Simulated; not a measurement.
# Gd (Gadolinium): which magnetic order is lowest

Wanted: the moments of Gd (Gadolinium) and the energy of each order that was tried.

Program: an electronic-structure code. Level of theory: PBE with U = 6 eV on Gd f; plane-wave spin-polarised DFT, collinear, PAW, self-consistent single point; PAW set soft_1. Results are calculated unless marked as measured.

### 1. Set-up

It takes space group P6_3/mmc (No. 194, hexagonal). The conventional cell has a = 3.636 Å, b = 3.636 Å, c = 5.783 Å, α = 90.00°, β = 90.00°, γ = 120.00°. Gd has 12 Gd at 3.57 to 3.64 Å nearest.

Coordinates:

```cif
data_structure
_symmetry_space_group_name_H-M 'P 1'
_symmetry_Int_Tables_number 1
_cell_length_a 3.6360
_cell_length_b 3.6360
_cell_length_c 5.7826
_cell_angle_alpha 90.000
_cell_angle_beta 90.000
_cell_angle_gamma 120.000
_cell_volume 66.21
loop_
_atom_site_label
_atom_site_type_symbol
_atom_site_fract_x
_atom_site_fract_y
_atom_site_fract_z
_atom_site_occupancy
Gd1 Gd 0.33333 0.66667 0.25000 1
Gd2 Gd 0.66667 0.33333 0.75000 1
```

### 2. Run 1 (ferro ++)

A self-consistent run from these starting moments shows which magnetic state they lead to.

All moments start parallel, the simplest order.

Contents of input.yaml:

```yaml
crystal:
  lattice:
    - [3.636, 0.0, 0.0]
    - [-1.818, 3.1488683682, 0.0]
    - [0.0, 0.0, 5.7826]
  atoms:
    - { symbol: Gd, position: [0.3333333333, 0.6666666667, 0.25], spin: 7.0 }
    - { symbol: Gd, position: [0.6666666667, 0.3333333333, 0.75], spin: 7.0 }
magnetization:
  spin_polarized: true
kpoints:
  mp_grid: { grid: [10, 10, 6] }
hamiltonian:
  xc: pbe
  hubbard:
    sites: [{ species: Gd, l: f, u_eff: 6.0 }]
    projectors: ortho-atomic
  pseudopotentials: { kind: paw, paw: { folder: soft_1 } }
scf:
  occupations: { method: fermi_dirac, width: 0.05 }
  lower_state_search: "off"
checkpoint:
  write: ground.run
  compress: false
  write_wavefunctions: false
  write_every: 100000
output:
  write_density: true
  write_potential: true
  elf: true
  volumetric_format: npy
```

Launch:

```sh
$ dft run input.yaml --threads 4 --pin off --max-ram 8192MiB --backend cpu --events-out ev --progress --plain --runs-dir out
```

Numbers of over 12 decimals in the logs are rounded to 6 here.

The program printed:

```text
Engine: dft, x86_64-unknown-linux-gnu
Pseudopotentials: kind: paw
Pseudopotential: Gd, paw, valence charge 18, recommended cutoff 420 eV (normal), soft_1/Gd.paw
Functional definition: PBE
  parameter kappa = 0.804
  parameter beta = 0.066725
  exchange = pbe_x(kappa = kappa, mu = beta*pi^2/3)
  correlation = pbe_c(beta = beta)
Crystal: 2 atoms, lattice volume = 66.207 Å³
Basis set: ecut = 420 eV, 1291 PW (Γ)
Bands: 30, of which v1, the nominal top of the filled ones, is band 18 counted from 1 (17 counted from 0)
Symmetry: 24 space group operations
Space group: P63/mmc (ITA 194), of the structure as read, at distance tolerance 4.0e-5 Å
Magnetic group: BNS 194.263 (UNI 1493), of the structure as read, at distance tolerance 4.0e-5 Å
k-points: 56 of 600
Non-local potential: Gd, projectors of the file, l = 0: 3, l = 1: 2, l = 2: 2, l = 3: 3
PAW form: soft (Blöchl's): semilocal exchange-correlation on the pseudo side does not see the compensation charge
PAW one-centre angular grid: Gd, 590 points (default); XC on 64 Gauss nodes
Initial density: superposition of atomic densities (chi_scale 0.1, normalization cell)
Starting moments: Σ|m| = 14 μB on 2 of 2 sites
Initial wavefunctions: pseudopotential atomic-orbital guess
Functional: x = pbe(κ = 0.804, μ = 0.219515), c = pbe(β = 0.066725)
SCF iter   1: F=—  HF=-18660.387136 eV  |F-HF|=—  |Δ(HF+E_count)|=         —  Δρ=2.96e-1 (↑2.22e-1 ↓2.96e-1)  dr2=3.15e0  dr2_m=4.07e1  M=16.205 μB ∫|m|=16.205 μB  β_m=1.00  ethr=3.10e-3  ⟨swp⟩=5.5  Hψ=11920  notcnv=0
preconditioner: auto → Kerker (q_TF=auto, 2.465 Å⁻¹)  [metal: Δε(μ)=0.020 eV  Ē_g=13.389 eV  σ=0.050 eV  W_gap=0.10  n_scr=22 (ndim 8)  ℏωp=25.8 eV  f_vac=0.000  D(μ)=2.30/eV (n_scr^D=22)]
spin=Collinear: Kerker preconditioning applied to the charge; magnetization (m = ρ↑ − ρ↓) channel mixes plain (no charge-response kernel on spin).
SCF iter   2: F=—  HF=-18653.932469 eV  |F-HF|=—  |Δ(HF+E_count)|=    6.45e0  Δρ=4.20e-2 (↑1.03e-2 ↓4.20e-2)  dr2=1.17e0  dr2_m=2.70e-1  M=15.814 μB ∫|m|=15.814 μB  β_m=0.30  ethr=3.10e-3  ⟨swp⟩=3.0  Hψ=8721  notcnv=0  defer=75
SCF iter   3: F=—  HF=-18660.209053 eV  |F-HF|=—  |Δ(HF+E_count)|=    6.28e0  Δρ=2.23e-2 (↑1.76e-2 ↓2.23e-2)  dr2=1.02e-1  dr2_m=2.29e-1  M=15.761 μB ∫|m|=15.761 μB  β_m=0.30  ethr=3.10e-3  ⟨swp⟩=3.1  Hψ=7833  notcnv=0  defer=78
SCF iter   4: F=—  HF=-18662.794143 eV  |F-HF|=—  |Δ(HF+E_count)|=    2.59e0  Δρ=1.76e-2 (↑1.76e-2 ↓1.29e-2)  dr2=1.40e-2  dr2_m=1.39e-1  M=15.699 μB ∫|m|=15.699 μB  β_m=0.30  ethr=2.82e-4  ⟨swp⟩=3.7  Hψ=9520  notcnv=0  defer=76
SCF iter   5: F=—  HF=-18664.055813 eV  |F-HF|=—  |Δ(HF+E_count)|=    1.26e0  Δρ=1.48e-2 (↑1.48e-2 ↓7.60e-3)  dr2=1.82e-2  dr2_m=7.62e-2  M=15.656 μB ∫|m|=15.656 μB  β_m=0.30  ethr=3.90e-5  ⟨swp⟩=3.0  Hψ=7795  notcnv=0  defer=76
Mixer restart at iter 5: flushing history
spin-set hold released at iteration 5 (site moments contracting): the magnetisation degrees of freedom join the quasi-Newton model from the next iteration; the mixer history was flushed
SCF iter   6: F=—  HF=-18664.611543 eV  |F-HF|=—  |Δ(HF+E_count)|=   5.56e-1  Δρ=1.18e-2 (↑1.18e-2 ↓4.35e-3)  dr2=2.42e-2  dr2_m=3.93e-2  M=15.630 μB ∫|m|=15.630 μB  β_m=0.65  ethr=3.90e-5  ⟨swp⟩=2.1  Hψ=6417  notcnv=0  defer=75
SCF iter   7: F=—  HF=-18665.178499 eV  |F-HF|=—  |Δ(HF+E_count)|=   5.67e-1  Δρ=3.46e-3 (↑3.46e-3 ↓1.06e-3)  dr2=2.82e-3  dr2_m=2.89e-3  M=15.549 μB ∫|m|=15.549 μB  β_m=0.56  ethr=3.90e-5  ⟨swp⟩=3.5  Hψ=8687  notcnv=0  defer=77
SCF iter   8: F=—  HF=-18665.171756 eV  |F-HF|=—  |Δ(HF+E_count)|=   6.74e-3  Δρ=8.21e-4 (↑5.68e-4 ↓8.21e-4)  dr2=2.43e-4  dr2_m=2.52e-4  M=15.554 μB ∫|m|=15.554 μB  β_m=0.78  ethr=7.84e-6  ⟨swp⟩=2.6  Hψ=7506  notcnv=0  defer=77
SCF iter   9: F=—  HF=-18665.172088 eV  |F-HF|=—  |Δ(HF+E_count)|=   3.32e-4  Δρ=2.55e-4 (↑2.06e-4 ↓2.55e-4)  dr2=5.32e-5  dr2_m=2.40e-5  M=15.550 μB ∫|m|=15.550 μB  β_m=0.89  ethr=6.74e-7  ⟨swp⟩=2.0  Hψ=6012  notcnv=0  defer=77
SCF iter  10: F=—  HF=-18665.172189 eV  |F-HF|=—  |Δ(HF+E_count)|=   1.00e-4  Δρ=7.91e-5 (↑2.07e-5 ↓7.91e-5)  dr2=8.26e-6  dr2_m=8.31e-7  M=15.549 μB ∫|m|=15.549 μB  β_m=0.94  ethr=1.48e-7  ⟨swp⟩=2.0  Hψ=5367  notcnv=0  defer=77
SCF iter  11: F=—  HF=-18665.172195 eV  |F-HF|=—  |Δ(HF+E_count)|=   6.00e-6  Δρ=3.22e-5 (↑6.71e-6 ↓3.22e-5)  dr2=1.61e-6  dr2_m=1.47e-7  M=15.549 μB ∫|m|=15.549 μB  β_m=0.97  ethr=2.29e-8  ⟨swp⟩=2.0  Hψ=4470  notcnv=0  defer=77
SCF iter  12: F=-18665.172196 eV  HF=-18665.172196 eV  |F-HF|=2.88e-8  |Δ(HF+E_count)|=   1.79e-6  Δρ=6.18e-6 (↑2.85e-6 ↓6.18e-6)  dr2=5.79e-8  dr2_m=6.99e-9  M=15.550 μB ∫|m|=15.550 μB  ethr=2.78e-10  ⟨swp⟩=6.9  Hψ=15323  notcnv=0
SCF 1 converged in 12 iterations: F = -18665.172196 eV  dr2 = 5.79e-8
  greatest PAW one-centre occupation: 0.998 electrons in one spin orbital (limit 2), on the Gd atom at site 1 (counted from 0), in its partial waves of l = 0
SCF converged after 12 iterations
Magnetization: 15.5497 μB (25.7749 up, 10.2251 down)
Absolute magnetization: 15.5497 μB (∫|ρ↑−ρ↓|, with the PAW one-centre terms)
Spin contamination: 0.0141 ħ² per cell (⟨S²⟩ above its minimum at these occupations)
Per-site moments (μB) at R_I (Å): [(7.472530, 1.473869), (7.472530, 1.473869)]
Free energy (F): -18665.172196 eV
Harris-Foulkes:  -18665.172196 eV  (|F-HF|=2.88e-8)
Internal energy: -18665.159538 eV  (E = F + TS)
E sigma→0 (E₀):  -18665.165867 eV
Entropy (-TS):   -0.012658 eV (-6.329 meV/atom)
Fermi energy:    12.161512 eV
--- Per-component energies (eV) ---
  E_band       = -123.397886
  E_kinetic    = 714.784401
  E_local      = -4449.020357  (includes V_loc(G=0)·N_el)
  E_nonlocal   = 893.474375
  E_hartree    = 1817.554260
  E_xc         = -432.870353
  E_vxc        = -434.605006  (∫ρ·V_xc dr)
  E_hubbard    = 0.077559  (on-site DFT+U / exact-exchange correction)
  E_vhub       = -41.836367  (the Hubbard potential's part of the band-sum identity)
  E_paw        = -13013.030135  (= ΣΔE_a)
  E_vpaw       = -441.307819  (= ΣTr[D̂ρ^β])
  E_aug_tail   = 0.000001  (compensation charges beyond the density's cutoff)
  E_ewald      = -4196.129290
  E_smearing   = -0.012658  (= −TS)
  E_closure    = 0.000000  (closes the sum)
  Σ components = -18665.172196   (vs F -18665.172196, Δ=0.00e0)
--- Band table (eV; the first three rows and the last of 112) ---
  k-point 0 ↑: bands = [... 14 lower, 3.8097, 3.8247, 3.8247, 3.8285, 3.8653, 3.8653, 3.8900, 3.8950, ... 8 higher]
  k-point 1 ↑: bands = [... 14 lower, 3.8132, 3.8263, 3.8305, 3.8305, 3.8724, 3.8724, 3.8904, 3.8947, ... 8 higher]
  k-point 2 ↑: bands = [... 14 lower, 3.7949, 3.8182, 3.8543, 3.8543, 3.8782, 3.8782, 3.8913, 3.8938, ... 8 higher]
  k-point 55 ↓: bands = [... 14 lower, 14.7930, 14.7930, 15.0454, 15.0454, 15.1293, 15.1293, 15.1976, 15.1976, ... 8 higher]
Occupation matrices written to <dir>
```

It took 8.7 s on 4 threads of Intel Xeon Platinum 8259CL at 2.50GHz (Skylake/Cascade Lake), shared host; peak memory 0.54 GiB.

Reading the cycles: dr2 is the Hartree energy of the density residual (eV), the measure of convergence; HF is the Harris–Foulkes estimate of the energy, which meets the free energy F at convergence.

Site moment by atom:

```tsv
atom	site moment (μB)
Gd1	7.47
Gd2	7.47
```

The run ends ferromagnetic, with moments up to 7.47 μB.

Spin density in the ac plane at fractional y = 0.333, with atoms of Gd within 0.2 Å of it.

Values in e/Å³, 22 rows by 14 columns, each cell a mean:
```
 0  0  0  0  0  0  0  0  0  0  0  0  0  0
 0  0  0  0  0  0  0  0  0  0  0  0  0  0
 0  0  0  0  0  0  0  0  1  1  1  0  0  0
 0  0  0  0  0  0  0  1  4  6  5  2  0  0
 0  0  0  0  0  0  0  2  8 13 11  4  1  0
 0  0  0  0  0  0  0  3  9 14 12  4  1  0
 0  0  0  0  0  0  0  1  5  7  6  2  1  0
 0  0  0  0  0  0  0  0  1  2  2  1  0  0
 0  0  0  0  0  0  0  0  0  0  0  0  0  0
 0  0  0  0  0  0  0  0  0  0  0  0  0  0
 0  0  0  0  0  0  0  0  0  0  0  0  0  0
 0  0  0  0  0  0  0  0  0  0  0  0  0  0
 0  0  0  0  0  0  0  0  0  0  0  0  0  0
 0  0  0  0  0  0  0  0  0  0  0  0  0  0
 0  0  0  0  0  0  0  0  0  0  0  0  0  0
 0  0  0  0  0  0  0  0  0  0  0  0  0  0
 0  0  0  0  0  0  0  0  0  0  0  0  0  0
 0  0  0  0  0  0  0  0  0  0  0  0  0  0
 0  0  0  0  0  0  0  0  0  0  0  0  0  0
 0  0  0  0  0  0  0  0  0  0  0  0  0  0
 0  0  0  0  0  0  0  0  0  0  0  0  0  0
 0  0  0  0  0  0  0  0  0  0  0  0  0  0
```
Columns run along a (3.6 Å), rows up along c (5.8 Å). Atoms in or near the plane, at fractional coordinates: Gd at (0.67, 0.75).

Valence density in the ac plane at fractional y = 0.333, with atoms of Gd within 0.2 Å of it. It is the smooth field of the valence electrons, not physical close to the nuclei.

Ten steps, logarithmic in the rise over the least value, from '0' (0 e/Å³) to '9' (15 e/Å³), each cell a mean:
```
00000001111100
00000012344310
00000124566531
10000246888753
10000257999863
10000257999863
10000246898753
00000135676542
00000013444321
00000001222100
00000000000000
00000000000000
00000000000000
01111000000000
12221100000000
12322100000000
12322100000000
12221100000000
01111000000000
00000000000000
00000000000000
00000000000000
```
Columns run along a (3.6 Å), rows up along c (5.8 Å). Atoms in or near the plane, at fractional coordinates: Gd at (0.67, 0.75).

ELF in the ac plane at fractional y = 0.333, with atoms of Gd within 0.2 Å of it. It is the smooth field of the valence electrons, not physical close to the nuclei.

Ten even steps from '_' (0.14) to '@' (0.78), each cell a mean:
```
..--====::______......______
__::==--..____--++****==..__
__..--::____--##@@@@@@%%++..
____..____::##@@@@%%%%@@%%==
____..____--%%@@**..==@@@@**
__________--%%@@++__::@@@@**
____..____::##@@@@##%%@@%%==
__..::..____==%%@@@@@@@@**::
__::==--..__..==##%%##++::__
..--====::______..::::..____
::------::..______________..
............::::::::::::::..
____________::--++++++==::..
____________..--**####==::__
__..::::..____--**####==..__
..--==--::____::++####--..__
..--==--::____::++####--____
__::--::..____::**####==..__
____....____..--**####==..__
____________::--++****==::..
..______....::::--------::..
::::::::::....__________....
```
Columns run along a (3.6 Å), rows up along c (5.8 Å). Atoms in or near the plane, at fractional coordinates: Gd at (0.67, 0.75).

### 3. Order 2, typed as antiferro +−

Now an order with opposed moments, at the same cutoff and smearing.

input.yaml, the sections that differ from step 2:

```yaml
crystal:
  lattice:
    - [3.636, 0.0, 0.0]
    - [-1.818, 3.1488683682, 0.0]
    - [0.0, 0.0, 5.7826]
  atoms:
    - { symbol: Gd, position: [0.3333333333, 0.6666666667, 0.25], spin: 7.0 }
    - { symbol: Gd, position: [0.6666666667, 0.3333333333, 0.75], spin: -7.0 }
# magnetization, kpoints, hamiltonian, scf, checkpoint: as in step 2
# output: removed
```

The program printed:

```text
[...]
Crystal: 2 atoms, lattice volume = 66.207 Å³
Basis set: ecut = 420 eV, 1291 PW (Γ)
Bands: 30, of which v1, the nominal top of the filled ones, is band 18 counted from 1 (17 counted from 0)
Symmetry: 12 space group operations
[...]
k-points: 56 of 600 (time reversal used)
[...]
Starting moments: Σ|m| = 14 μB on 2 of 2 sites
Starting magnetic order: antiferromagnet; an inversion exchanges its spin sublattices: spin-degenerate at every k-point
[...]
SCF iter   1: F=—  HF=-18660.505406 eV  |F-HF|=—  |Δ(HF+E_count)|=         —  Δρ=2.62e-1 (↑2.62e-1 ↓2.62e-1)  dr2=3.14e0  dr2_m=4.08e1  M=-0.000 μB ∫|m|=15.571 μB  β_m=1.00  ethr=3.10e-3  ⟨swp⟩=4.8  Hψ=11939  notcnv=0  defer=3
[...]
SCF iter  13: F=-18665.098133 eV  HF=-18665.098133 eV  |F-HF|=2.08e-8  |Δ(HF+E_count)|=   7.80e-7  Δρ=3.11e-6 (↑3.10e-6 ↓3.11e-6)  dr2=2.67e-9  dr2_m=5.34e-9  M=0.000 μB ∫|m|=15.195 μB  ethr=1.74e-10  ⟨swp⟩=3.9  Hψ=8418  notcnv=0
SCF 1 converged in 13 iterations: F = -18665.098133 eV  dr2 = 2.67e-9
[...]
SCF converged after 13 iterations
Magnetization: 0.0000 μB (18.0000 up, 18.0000 down)
Absolute magnetization: 15.1951 μB (∫|ρ↑−ρ↓|, with the PAW one-centre terms)
[...]
Per-site moments (μB) at R_I (Å): [(7.393695, 1.473869), (-7.393694, 1.473869)]
Free energy (F): -18665.098133 eV
[...]
Internal energy: -18665.076552 eV  (E = F + TS)
E sigma→0 (E₀):  -18665.087342 eV
Entropy (-TS):   -0.021581 eV (-10.791 meV/atom)
Fermi energy:    12.121485 eV
[...]
Occupation matrices written to <dir>
```

It took 7.9 s on 4 threads; peak memory 0.6 GiB; 30 s of CPU time.

Site moment by atom:

```tsv
atom	site moment (μB)
Gd1	7.39
Gd2	-7.39
```

The run ends antiferromagnetic, with moments up to 7.39 μB, 37.0 meV an atom above the first run in free energy.

### 4. Order 3, typed as antiferro q=(0,0,1/2) +−+−

Wavevectors q are in fractions of the reciprocal vectors of the first cell as typed.

The cell is doubled to 4 atoms to hold this order.

input.yaml, the sections that differ from step 3:

```yaml
crystal:
  lattice:
    - [3.636, 0.0, 0.0]
    - [-1.818, 3.1488683682, 0.0]
    - [0.0, 0.0, 11.5652]
  atoms:
    - { symbol: Gd, position: [0.3333333333, 0.6666666667, 0.125], spin: 7.0 }
    - { symbol: Gd, position: [0.3333333333, 0.6666666667, 0.625], spin: -7.0 }
    - { symbol: Gd, position: [0.6666666667, 0.3333333333, 0.375], spin: 7.0 }
    - { symbol: Gd, position: [0.6666666667, 0.3333333333, 0.875], spin: -7.0 }
kpoints:
  mp_grid: { grid: [10, 10, 3] }
# magnetization, hamiltonian, scf, checkpoint: as in step 3
```

The program printed:

```text
[...]
Crystal: 4 atoms, lattice volume = 132.413 Å³
Basis set: ecut = 420 eV, 2547 PW (Γ)
Bands: 60, of which v1, the nominal top of the filled ones, is band 36 counted from 1 (35 counted from 0)
Symmetry: 12 space group operations
[...]
k-points: 36 of 300
[...]
Starting moments: Σ|m| = 28 μB on 4 of 4 sites
[...]
Absolute magnetization: 31.0729 μB (∫|ρ↑−ρ↓|, with the PAW one-centre terms)
[...]
Per-site moments (μB) at R_I (Å): [(7.461788, 1.473869), (-7.461788, 1.473869), (7.461788, 1.473869), (-7.461788, 1.473869)]
Free energy (F): -37330.260949 eV
[...]
Internal energy: -37330.213975 eV  (E = F + TS)
E sigma→0 (E₀):  -37330.237462 eV
Entropy (-TS):   -0.046973 eV (-11.743 meV/atom)
Fermi energy:    12.186582 eV
[...]
Occupation matrices written to <dir>
[key lines of the parts left out:]
SCF converged after 19 iterations
Magnetization: 0.0000 μB (36.0000 up, 36.0000 down)
```

Run time: 9.1 s. Hardware: 4 threads; peak memory 0.87 GiB; 33 s of CPU time.

Site moment by atom:

```tsv
atom	site moment (μB)
Gd1	7.46
Gd2	-7.46
Gd3	7.46
Gd4	-7.46
```

The run ends antiferromagnetic, with moments up to 7.46 μB, 20.9 meV an atom above the first run in free energy.

(Part 1 of 2 ends here.)

[Logs and program files are shortened in this print: banners, set-up blocks, solver, clock and traceback lines can be left out without a mark of their own.]

[Logs are printed without paths, hosts, clocks, repeated set-up lines and the standing remarks that a program may print on its own settings, such as how far it seeks lower states.]

[Hosts, paths, dates, database ids (printed as entryN), source tags and the programs' standing remarks are cut or masked in the printed files.]

[Where a cell is said to come from a database of computed structures, the database is the Materials Project.]
